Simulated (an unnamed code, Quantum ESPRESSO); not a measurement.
# Monolayer H-MoTe2: surface electronic structure, part 7 of 7

How far below the vacuum do the levels of monolayer H-MoTe2 lie, and where along the normal do they sit?

From the literature, measured:
- Band energy, valence band maximum at K minus valence band top at Gamma: 0.615 eV (ARPES (He I, 21.2 eV); pristine exfoliated monolayer, measured at 30-40 K). “Direct Measurement of the Electronic Structure and band gap nature of atomic-layer-thick 2H-MoTe2”, 2020, arxiv:2001.05894.
- Spin–orbit splitting, valence band spin splitting at K: 212 meV (ARPES, Gaussian fit of EDC; pristine exfoliated monolayer, measured at 30-40 K). “Direct Measurement of the Electronic Structure and band gap nature of atomic-layer-thick 2H-MoTe2”, 2020, arxiv:2001.05894.

The unnamed code and Quantum ESPRESSO 7.5; DFT, LDA, plane-wave PAW, default files, scalar-relativistic (the session's first sound run).

So far. Step 3 (Layer-resolved bands, DOS and potential): The largest force component on a free atom is 0.129 eV/Å, so the geometry isn't quite at rest for these settings.

**9. Quantum ESPRESSO: bands (continued)**

Level of this step: DFT, LDA, plane waves, ultrasoft GBRV pseudopotentials, scalar-relativistic (Quantum ESPRESSO).

Peaks of A(k,E) at the labelled points: for each region the eleven nearest the zero at most, each over 6 % of that point's highest, and the highest may be left out; weight and spread sum the levels within three half widths or 0.3 eV, so near peaks share levels. Peaks of the spectral function, the first 40 of 84 rows:

```
point  weight on  E (eV)  A (1/eV)  weight near the peak  rms spread of levels (eV)
    K      total   -4.53     4.029                     2                      0.092
    K      total   -4.37     4.079                     2                      0.092
    K      total   -3.83      3.41                     1                          0
    K      total   -2.91     4.991                     2                      0.055
    K      total   -1.57     3.235                     1                          0
    K      total   -0.01     3.245                     1                          0
    K      total    0.99     3.275                     1                          0
    K      total    2.03     3.326                     1                          0
    K      total    2.57     3.327                     1                          0
    K      total    4.17      3.27                     1                          0
    K        top   -4.53     1.104                 0.577                      0.092
    K        top   -4.37      1.24                 0.577                      0.092
    K        top   -3.83      0.99                  0.29                          0
    K        top   -2.87     1.699                 0.657                      0.053
    K        top   -1.57     0.879                 0.272                          0
    K        top   -0.01     0.325                 0.099                          0
    K        top    0.99     0.131                 0.036                          0
    K        top    2.03     0.889                 0.275                          0
    K        top    2.57     0.398                 0.114                          0
    K        top    4.17     0.575                 0.174                          0
    K     middle   -4.55      0.48                 0.198                      0.087
    K     middle   -3.83     0.522                 0.155                          0
    K     middle   -2.95     1.105                 0.353                      0.025
    K     middle   -1.57     0.596                 0.182                          0
    K     middle   -0.01     2.132                 0.663                          0
    K     middle    0.99      1.95                   0.6                          0
    K     middle    2.03     0.909                  0.26                          0
    K     middle    2.57     1.895                 0.583                          0
    K     middle    4.17     0.889                  0.27                          0
    Γ      total   -4.99     3.201                     1                          0
    Γ      total   -1.85     6.706                     2                          0
    Γ      total   -1.51     3.963                     1                          0
    Γ      total   -0.99     6.639                     2                          0
    Γ      total   -0.27     3.366                     1                          0
    Γ      total    3.09     6.936                     2                          0
    Γ      total    3.41     6.979                     2                          0
    Γ      total    4.29     3.459                     1                          0
    Γ        top   -4.99      0.73                 0.228                          0
    Γ        top   -1.83     0.671                 0.181                          0
    Γ        top   -1.51      1.11                 0.322                          0
```

Levels are drawn here with a half width of 0.1 eV, so heights of A(k,E) don't compare between steps with other widths.

**10. The programs side by side**

Same cell, functional and SCF mesh; potentials, basis and cutoffs are each program's own. Levels count from each run's own zero.

| quantity | unnamed code | QE |
| --- | --- | --- |
| ionisation potential, upper face (eV) | 5.27 | 5.24 |
| level at K (eV) | -1.54 | -1.57 |
| level at K (eV) | 0.00 | 0.00 |
| level at K (eV) | 1.00 | 0.99 |
| level at K (eV) | 2.12 | 2.04 |
| level at Γ (eV) | -1.80 | -1.84 |
| level at Γ (eV) | -1.46 | -1.50 |
| level at Γ (eV) | -0.95 | -0.99 |
| level at Γ (eV) | -0.26 | -0.27 |
| level at M (eV) | -1.41 | -1.45 |
| level at M (eV) | -0.66 | -0.69 |
| level at M (eV) | -0.38 | -0.42 |
| level at M (eV) | 1.39 | 1.39 |

**11. Summary of results**

| Item | Value |
| --- | --- |
| ionisation potential | 5.27 eV |
| electron affinity (Kohn–Sham) | 4.27 eV |

**Reading.** The valence top of monolayer H-MoTe2 lies 5.27 eV below the vacuum and the lowest empty level 4.27 eV without spin–orbit coupling (5.13 and 4.27 eV with it). The gap on the path is direct at K; with spin–orbit coupling it is direct at K, 0.86 eV. At 21.2 eV the valence spectrum has its highest listed peaks within 10.8 eV at 0.5 eV (Mo 4d), 1.3 eV (Mo 4d), 2.5 eV (Mo 4d), 3.3 eV (Te 5p) and 4.4 eV (Te 5p). At 1486.7 eV the valence spectrum has its highest listed peaks within 13 eV at 0.5 eV (Mo 4d), 1.3 eV (Te 5p), 2.6 eV (Te 5p), 3.3 eV (Te 5p) and 4.4 eV (Te 5p). The shell named is the one with most of the intensity, cross sections included, not always the one with most states there. In the main run, from 1486.7 eV towards hard X-rays the Te 5s share grows by 28 points, as its cross section falls more slowly with photon energy than those of the shells it gains on. With spin-orbit coupling on, the ionisation potential moves from 5.27 to 5.13 eV. With PBEsol, the ionisation potential moves from 5.27 to 5.07 eV. The plane-wave programs agree on the ionisation potential, upper face to 0.03 eV. Over the 12 levels in this table, those of QE differ from the unnamed code's by 0.029 eV on average and 0.077 eV at most, matching each to the nearest level within 0.3 eV. Against experiment, the valence top at K less that at Γ, with spin–orbit coupling, is 0.35 eV here and 0.61 eV measured (“Direct Measurement of the Electronic Structure and band gap nature of atomic-layer-thick 2H-MoTe2”, 2020, arxiv:2001.05894), 0.27 eV lower in the calculation. Against experiment, the spin–orbit splitting of the valence top at K is 0.22 eV here and 0.21 eV measured (“Direct Measurement of the Electronic Structure and band gap nature of atomic-layer-thick 2H-MoTe2”, 2020, arxiv:2001.05894), alike to 0.05 eV. The in-plane lattice is the parent's, not this functional's own, and band edges are sensitive to such strain. The affinity uses the Kohn–Sham gap, which is too small, so the true affinity is lower and the true ionisation potential usually higher.

Measured cost of this study's runs, whether or not they are used above (Te2Mo, 3 atoms), on shared hosts:

| program | run | level | k-mesh | cutoff | dense mesh | hardware | wall time |
| --- | --- | --- | --- | --- | --- | --- | --- |
| unnamed code | SCF, fields at the nuclei and DOS | LDA | 12×12×2 | 420 eV | 12×12×4 | 4 threads of Intel Xeon 6975P-C (Granite Rapids) | 6.9 s |
| unnamed code | SCF, states at listed k-points, fields at the nuclei and DOS | LDA | 12×12×1 | 420 eV | – | 4 threads of Intel Xeon 6975P-C (Granite Rapids) | 5.8 s |
| unnamed code | SCF and bands | LDA, spin-orbit | 12×12×1 | 420 eV | – | 4 threads of Intel Xeon 6975P-C (Granite Rapids) | 34 s |
| unnamed code | SCF and states at listed k-points | PBEsol | 12×12×1 | 420 eV | – | 4 threads of Intel Xeon 6975P-C (Granite Rapids) | 5.7 s |

Each time is that of one step. Some steps read the files of earlier runs, which need not all be listed here.

[Logs are printed without paths, hosts, clocks, repeated set-up lines and the standing remarks that a program may print on its own settings, such as how far it seeks lower states.]

[Hosts, paths, dates, database ids (printed as entryN), source tags and the programs' standing remarks are cut or masked in the printed files.]

[Maps of the electrostatic potential energy from the unnamed code leave out the sawtooth potential of an applied field or a dipole correction, so their vacuum need not be flat; work functions include it.]
